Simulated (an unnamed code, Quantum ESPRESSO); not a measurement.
# RbCl (Pm-3m): from the cell to the phonon bands, part 3 of 4

How does RbCl (Pm-3m) vibrate, and is this structure a minimum?

Quantum ESPRESSO 7.5; DFT LDA, scalar-relativistic, plane waves, GBRV ultrasoft pseudopotentials.

So far, highest frequency (cm⁻¹): step 7 (interpolated phonon bands) 183. The relaxed cell has a = 3.783 Å (conventional setting).

### Step 8. Sums over the zone

Sums over the zone need many more wavevectors than were solved, so the interpolation is sampled on a dense mesh.

matdyn.in

```
&input
   asr = 'simple'
   flfrc = 'x.fc'
   dos = .true.
   fldos = 'x.dos'
   nk1 = 12
   nk2 = 12
   nk3 = 12
   deltaE = 1.0
/
```

The run is started by

```console
> matdyn.x -in matdyn.in > matdyn.out
```

The program printed:

```text
[banner, memory and clock lines left out]
Program MATDYN v.7.5

 mass for atomic type   1 not given; uses mass from file x.fc
 mass for atomic type   2 not given; uses mass from file x.fc
```

This step gave:

* share of modes beyond 3i cm⁻¹ on the dense interpolated mesh: 0
* zero-point energy per atom: 19.03 meV
* heat capacity at 300 K: 24.39 J/(mol atoms K)
* vibrational entropy at 300 K: 44.78 J/(mol atoms K)

The phonon density of states has structure finer than the step of the table below, so its rows give means over 5 cm⁻¹, whole bins alone (the curve runs from 0 to 184 cm⁻¹). Peaks (cm⁻¹: height): total 58.0: 0.0891, 84.0: 0.119, 106.0: 0.0559, 147.0: 0.0963; Cl 106.0: 0.0514, 147.0: 0.0896; Rb 58.0: 0.0838, 84.0: 0.112.

Tetrahedra. Table of phonon density of states by wavenumber; means over each step; values in 1/cm⁻¹/cell:

```csv
wavenumber (cm⁻¹),total,Cl,Rb
5,8.5e-5,2.3e-5,5.9e-5
10,3.1e-4,8.9e-5,2.2e-4
15,9.3e-4,2.6e-4,6.7e-4
20,0.00203,5.6e-4,0.00147
25,0.00342,9.1e-4,0.00251
30,0.00556,0.00143,0.00413
35,0.00829,0.00200,0.00628
40,0.0118,0.00264,0.00919
45,0.0173,0.00346,0.0139
50,0.0254,0.00427,0.0212
55,0.0505,0.00517,0.0453
60,0.0762,0.00488,0.0713
65,0.0574,0.00418,0.0532
70,0.0540,0.00411,0.0499
75,0.0571,0.00455,0.0526
80,0.0510,0.00400,0.0470
85,0.0665,0.00484,0.0617
90,0.0521,0.00409,0.0481
95,0.0425,0.00513,0.0374
100,0.0319,0.0193,0.0126
105,0.0451,0.0400,0.00511
110,0.0467,0.0419,0.00473
115,0.0520,0.0436,0.00842
120,0.0496,0.0412,0.00836
125,0.0427,0.0365,0.00625
130,0.0394,0.0340,0.00538
135,0.0406,0.0359,0.00471
140,0.0388,0.0349,0.00388
145,0.0657,0.0614,0.00427
150,0.0659,0.0621,0.00378
155,0.0324,0.0307,0.00169
160,0.0245,0.0228,0.00176
165,0.0209,0.0189,0.00205
170,0.0131,0.0110,0.00207
175,0.00765,0.00591,0.00174
180,0.00315,0.00231,8.4e-4
```

Harmonic thermodynamic functions per atom, summed over the density of states scaled to three modes an atom; melting is ignored. Thermodynamic functions:

```csv
T (K),F_vib (meV/atom),S (J/mol-atom/K),C_V (J/mol-atom/K)
0,19.03,0,0
50,17.79,7.484,13.1
100,10.69,19.44,20.63
200,-18.28,35.01,23.73
300,-59.94,44.78,24.39
400,-110.2,51.84,24.63
500,-166.9,57.35,24.74
600,-228.7,61.86,24.8
700,-294.9,65.69,24.84
800,-364.7,69.01,24.86
900,-437.8,71.94,24.88
1000,-513.7,74.56,24.89
```

At 300 K the heat capacity has reached 98 % of the Dulong-Petit value.

### Step 9. Modes with the sum rule

A rigid shift of the crystal must cost nothing, but grids and finite bases break this; the acoustic sum rule is imposed before the matrix is diagonalised again. With Born charges the intensities follow, and the static dielectric tensor.

dynmat.in

```
&input
   fildyn = 'x.dyn1'
   asr = 'simple'
   lperm = .true.
/
```

The run is started by

```console
> dynmat.x -in dynmat.in > dynmat.out
```

The program printed:

```text
[banner, memory and clock lines left out]
Program DYNMAT v.7.5

     Reading Dynamical Matrix from file x.dyn1
     ...Force constants read
     ...epsilon and Z* read
     A direction for q was not specified:TO-LO splitting will be absent

     Polarizability (A^3 units)
     multiply by 0.610586 for Clausius-Mossotti correction
         8.242603    0.000000    0.000000
         0.000000    8.242603    0.000000
         0.000000    0.000000    8.242603

     IR activities are in (D/A)^2/amu units

# mode   [cm-1]    [THz]      IR
    1     -0.00   -0.0000    0.0000
    2     -0.00   -0.0000    0.0000
    3      0.00    0.0000    0.0000
    4    120.57    3.6145    1.4043
    5    120.57    3.6145    1.4043
    6    120.57    3.6145    1.4043

Electronic dielectric permittivity tensor (relative, adimensional)
         2.913309    0.000000    0.000000
         0.000000    2.913309    0.000000
         0.000000    0.000000    2.913309

 ... with zone-center polar mode contributions
         6.719384    0.000000    0.000000
         0.000000    6.719384    0.000000
         0.000000    0.000000    6.719384
```

Read from the output:

```
highest optical zone-centre mode (no LO-TO term) : 120.6 cm⁻¹
lowest optical zone-centre mode                  : 120.6 cm⁻¹
mean static dielectric constant                  : 6.719
```

Zone-centre frequencies as printed; negative means imaginary. Modes:

```
mode  frequency (cm⁻¹)
   1                 0
   2                 0
   3                 0
   4             120.6
   5             120.6
   6             120.6
```

Degenerate modes summed, no LO-TO term. Infrared lines, with heights relative to the strongest:

```csv
position (cm⁻¹),lines merged,label,"IR intensity, relative"
121,3,T1u,100
```

Static dielectric tensor (ions relaxed, fixed cell):

```
6.72 0.00 0.00
0.00 6.72 0.00
0.00 0.00 6.72
```

The rule moves no optical mode by more than 0.2 cm⁻¹.

### Step 10. Sum rules set otherwise: a sum rule for molecules or wires on a crystal

This rule also removes rotations, which suits molecules and not a crystal; it is tried to see the harm.

dynmat.in

```
&input
   fildyn = 'x.dyn1'
   asr = 'zero-dim'
   lperm = .true.
/
```

The run is started by

```console
> dynmat.x -in dynmat.in > dynmat.out
```

The program printed:

```text
[banner, memory and clock lines left out]
Program DYNMAT v.7.5

     Reading Dynamical Matrix from file x.dyn1
     ...Force constants read
     ...epsilon and Z* read
     Acoustic Sum Rule: || Z*(ASR) - Z*(orig)|| =    2.469995E+00
     Acoustic Sum Rule: ||dyn(ASR) - dyn(orig)||=    7.783423E-02
     A direction for q was not specified:TO-LO splitting will be absent

     Polarizability (A^3 units)
     multiply by 0.610586 for Clausius-Mossotti correction
         8.242603    0.000000    0.000000
         0.000000    8.242603    0.000000
         0.000000    0.000000    8.242603

     IR activities are in (D/A)^2/amu units

# mode   [cm-1]    [THz]      IR
    1     -0.00   -0.0000    0.0000
    2     -0.00   -0.0000    0.0000
    3     -0.00   -0.0000    0.0000
    4      0.00    0.0000    0.0000
    5      0.00    0.0000    0.0000
    6    120.46    3.6113    1.4043

Electronic dielectric permittivity tensor (relative, adimensional)
         2.913309    0.000000    0.000000
         0.000000    2.913309    0.000000
         0.000000    0.000000    2.913309

 ... with zone-center polar mode contributions
         4.184290    1.270981    1.270981
         1.270981    4.184290    1.270981
         1.270981    1.270981    4.184290
```

The run ended normally, but on settings that are not sound.

The fault: a sum rule for molecules or wires on a crystal; 2 optical modes are projected out to zero frequency, as if they were rotations, and the static dielectric tensor is spoilt.

For a crystal the rule has to be 'simple' or 'crystal'.

Zone-centre frequencies as printed; negative means imaginary. Modes:

```
mode  frequency (cm⁻¹)
   1                 0
   2                 0
   3                 0
   4                 0
   5                 0
   6             120.5
```

### Step 11. The LO-TO splitting (1 0 0)

A longitudinal polar mode sets up a macroscopic field that stiffens it; the term hangs on the direction from which q goes to zero.

dynmat.in

```
&input
   fildyn = 'x.dyn1'
   asr = 'simple'
   q(1) = 1.0
   q(2) = 0.0
   q(3) = 0.0
/
```

The run is started by

```console
> dynmat.x -in dynmat.in > dynmat.out
```

The program printed:

```text
[banner, memory and clock lines left out]
Program DYNMAT v.7.5

     Reading Dynamical Matrix from file x.dyn1
     ...Force constants read
     ...epsilon and Z* read

     Polarizability (A^3 units)
     multiply by 0.610586 for Clausius-Mossotti correction
         8.242603    0.000000    0.000000
         0.000000    8.242603    0.000000
         0.000000    0.000000    8.242603

     IR activities are in (D/A)^2/amu units

# mode   [cm-1]    [THz]      IR
    1     -0.00   -0.0000    0.0000
    2     -0.00   -0.0000    0.0000
    3      0.00    0.0000    0.0000
    4    120.57    3.6145    1.4043
    5    120.57    3.6145    1.4043
    6    183.10    5.4893    1.4043
```

This step gave:

```yaml
highest_mode_moved_by_the_lo_to_term: 183.1 cm⁻¹
```

Zone-centre frequencies as printed; negative means imaginary. Modes:

| mode | frequency (cm⁻¹) |
| --- | --- |
| 1 | 0 |
| 2 | 0 |
| 3 | 0 |
| 4 | 120.6 |
| 5 | 120.6 |
| 6 | 183.1 |

The field moves one mode, from 121 to 183 cm⁻¹; the others stay.

### Step 12. The dispersion under another sum rule (asr no)

The sum rule corrects the force constants themselves, so it can shift branches at any wavevector, low ones most.

matdyn.in

```
&input
   asr = 'no'
   flfrc = 'x.fc'
   flfrq = 'x.freq'
   flvec = 'x.modes'
   q_in_band_form = .true.
   q_in_cryst_coord = .true.
/
8
  0.0000000   0.0000000   0.0000000   8  ! GAMMA
  0.0000000   0.5000000   0.0000000   8  ! X
  0.5000000   0.5000000   0.0000000   8  ! M
  0.0000000   0.0000000   0.0000000   8  ! GAMMA
  0.5000000   0.5000000   0.5000000   8  ! R
  0.0000000   0.5000000   0.0000000   1  ! X
  0.5000000   0.5000000   0.5000000   8  ! R
  0.5000000   0.5000000   0.0000000   1  ! M
```

The run is started by

```console
> matdyn.x -in matdyn.in > matdyn.out
```

The program printed:

```text
[banner, memory and clock lines left out]
Program MATDYN v.7.5

 mass for atomic type   1 not given; uses mass from file x.fc
 mass for atomic type   2 not given; uses mass from file x.fc
```

Numbers from this step:

```
lowest frequency on the path : -4.659 cm⁻¹
```

Matdyn.x, sum rule no. The phonon branches at the labelled points (cm⁻¹):

| point | branch 1 | branch 2 | branch 3 | branch 4 | branch 5 | branch 6 |
| --- | --- | --- | --- | --- | --- | --- |
| Γ | -5 | -5 | -5 | 120 | 120 | 183 |
| halfway | 39 | 39 | 75 | 114 | 114 | 178 |
| X | 60 | 60 | 105 | 105 | 113 | 168 |
| halfway | 58 | 74 | 95 | 100 | 132 | 156 |
| M | 56 | 79 | 79 | 96 | 149 | 149 |
| halfway | 48 | 57 | 89 | 108 | 136 | 156 |
| Γ | -5 | -5 | -5 | 120 | 120 | 183 |
| halfway | 64 | 64 | 90 | 130 | 130 | 145 |
| R | 86 | 86 | 86 | 144 | 144 | 144 |
| halfway | 73 | 73 | 88 | 121 | 133 | 151 |
| X | 60 | 60 | 105 | 105 | 113 | 168 |
| jump to R | 86 | 86 | 86 | 144 | 144 | 144 |
| halfway | 73 | 82 | 82 | 123 | 147 | 147 |
| M | 56 | 79 | 79 | 96 | 149 | 149 |

The phonon branches as a text plot (rows in cm⁻¹):

```
    179 |****                   *****
    171 |    ****              *     *                   *
    163 |        ***          *                       ***
    156 |           *       **        **             *
    148 |            *******            ** **********     *******
    140 |                  *              ****  ****      **
    132 |           *       ***         ***       ***       *
    124 |          *           *** *****            **       *
    117 |****   ***           *****                  *****    *
    109 |    *****          **                        ****
    101 |     *  *****    **                          ***      **
     93 |    *      * ******            **           *
     85 |            *  **  **        **  ***********     ****
     77 |   *       ******    *           ***    ***        * ***
     70 |         **      **                        ****     **
     62 |      ******                *  **            ****     *
     54 |  *  *      ********* *      **                        *
     46 |    *              ***
     38 | * *                 *      *
     30 |  *                   *** **
     23 |**
     15 |                       ** **
      7 |*
     -1 |                         *
         Γ      X      M          Γ            R        X|R     M
```

At the labelled points the branches move by no more than 4.8 cm⁻¹.

### Step 13. A changed mass

Force constants don't depend on the masses, so an isotope effect costs no new response.

matdyn.in

```
&input
   asr = 'simple'
   flfrc = 'x.fc'
   flfrq = 'x.freq'
   flvec = 'x.modes'
   q_in_band_form = .true.
   q_in_cryst_coord = .true.
   amass(1) = 85.468
   amass(2) = 70.9
/
8
  0.0000000   0.0000000   0.0000000   8  ! GAMMA
  0.0000000   0.5000000   0.0000000   8  ! X
  0.5000000   0.5000000   0.0000000   8  ! M
  0.0000000   0.0000000   0.0000000   8  ! GAMMA
  0.5000000   0.5000000   0.5000000   8  ! R
  0.0000000   0.5000000   0.0000000   1  ! X
  0.5000000   0.5000000   0.5000000   8  ! R
  0.5000000   0.5000000   0.0000000   1  ! M
```

The run is started by

```console
> matdyn.x -in matdyn.in > matdyn.out
```

The program printed:

```text
[banner, memory and clock lines left out]
Program MATDYN v.7.5
```

Numbers from this step:

```
lowest frequency on the path : 0 cm⁻¹
```

Matdyn.x, sum rule simple. The phonon branches at the labelled points (cm⁻¹):

```csv
point,branch 1,branch 2,branch 3,branch 4,branch 5,branch 6
Γ,0,0,0,97,97,147
halfway,36,36,67,90,90,141
X,61,61,74,74,113,119
halfway,58,71,73,82,108,113
M,56,68,73,73,114,114
halfway,44,52,83,83,107,118
Γ,0,0,0,97,97,147
halfway,59,59,89,100,100,104
R,86,86,86,102,102,102
halfway,71,73,79,86,105,110
X,61,61,74,74,113,119
jump to R,86,86,86,102,102,102
halfway,73,78,78,87,110,110
M,56,68,73,73,114,114
```

The phonon branches as a text plot (rows in cm⁻¹):

```
    144 |***                    *****
    138 |   **                 *
    132 |     *               *      *
    126 |      *
    120 |       **          **        **                **
    113 |       ***********                          *****    ***
    107 |      *   **     ****             ***   *******   ***
    101 |                     **     ************         *
     95 |***  *            *   ******            *         **
     89 |   *             *   *         **    **  **         *
     83 |    **    **       **            ****  **  **    *** *
     77 |      ****  ** ** *          **   **    *********  ****
     71 |         *********               *         **       *  *
     64 |   *    **       *   *                       ***     *
     58 |      *********** *            **               *     **
     52 |  *  *           ****       *
     46 |    *              ** *      **
     40 |                     *
     34 | * *                 *      *
     28 |  *                   *   **
     21 |                       **
     15 |**                     ** **
      9 |*
      3 |                         *
         Γ      X      M          Γ            R        X|R     M
```

The top of the path falls from 183 to 147 cm⁻¹, a ratio of 0.80; a mode of that atom alone would give 0.71.

(Continued in part 4 of 4.)

[Host names and launcher messages were left out of these logs when they were recorded.]

[Logs are printed without paths, hosts, clocks, repeated set-up lines and the standing remarks that a program may print on its own settings, such as how far it seeks lower states.]

[Hosts, paths, dates, database ids (printed as entryN), source tags and the programs' standing remarks are cut or masked in the printed files.]
